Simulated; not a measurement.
Computed results, one entry a study.

```yaml
crystal:
  lattice:
    - [5.717934, 0.0, 0.0]
    - [0.0, 11.1331253, 0.0]
    - [0.0, 0.0, 5.4925122]
  atoms:
    - { symbol: Lu, position: [0.39549437, 0.33070574, 0.75] }
    - { symbol: Lu, position: [0.60450563, 0.66929426, 0.25] }
    - { symbol: Lu, position: [0.39549437, 0.16929426, 0.25] }
    - { symbol: Lu, position: [0.60450563, 0.83070574, 0.75] }
    - { symbol: Lu, position: [0.15868857, 0.0173932, 0.75] }
    - { symbol: Lu, position: [0.84131143, 0.9826068, 0.25] }
    - { symbol: Lu, position: [0.15868857, 0.4826068, 0.25] }
    - { symbol: Lu, position: [0.84131143, 0.5173932, 0.75] }
    - { symbol: Al, position: [0.92938226, 0.25, 0.5] }
    - { symbol: Al, position: [0.07061774, 0.75, 0.0] }
    - { symbol: Al, position: [0.07061774, 0.75, 0.5] }
    - { symbol: Al, position: [0.92938226, 0.25, 0.0] }
    - { symbol: Al, position: [0.65656277, 0.09638804, 0.75] }
    - { symbol: Al, position: [0.34343723, 0.90361196, 0.25] }
    - { symbol: Al, position: [0.65656277, 0.40361196, 0.25] }
    - { symbol: Al, position: [0.34343723, 0.59638804, 0.75] }
basis:
  ecutwfc: 420
  xc_grid: 2
hamiltonian:
  xc: pbesol
  pseudopotentials: { kind: paw, paw: { folder: soft_1 }, xc_functional: pbe }
kpoints:
  mp_grid: { grid: [7, 4, 7] }
scf:
  occupations: { method: fermi_dirac, width: 0.05 }
  max_iter: 150
output:
  forces: true
  stress: true
relax:
  f_tol: 0.01
  max_steps: 60
  cell: {}
checkpoint:
  write: "../pbesol.run"
  compress: false
  write_wavefunctions: false
  write_every: 100000
# title: LuAl (Pbcm) as a reference phase
# method: plane-wave PAW DFT, PBEsol; relaxation of a reference phase for chemical potentials; PAW set soft_1
# program: unnamed code
# settings: cutoff 420 eV, 7×4×7 k-mesh, smearing width 0.05 eV, PAW set soft 1
# cost: 1 run, 3.5 min in all on 4 threads of Arm Neoverse V1, shared host (the runs of this entry)
# formation energy from Lu (hcp) and Al (fcc): -0.394 eV/atom
# volume per atom, start and end: 21.85 and 21.35 Å³
# cell vectors at the end, lengths: 5.680, 11.053, 5.441 Å
```

Measured cost of this study's runs, whether or not they are used above (cell relaxation, PBEsol, cutoff 420 eV):

| formula | atoms | k-mesh | hardware | wall time |
| --- | --- | --- | --- | --- |
| Al | 1 | 16×16×16 | 2 threads of Arm Neoverse V2, shared host | 2.1 s |
| Lu | 2 | 13×13×7 | 2 threads of Arm Neoverse V2, overloaded host | 53 s |

[Logs are printed without paths, hosts, clocks, repeated set-up lines and the standing remarks that a program may print on its own settings, such as how far it seeks lower states.]

[Hosts, paths, dates, database ids (printed as entryN), source tags and the programs' standing remarks are cut or masked in the printed files.]
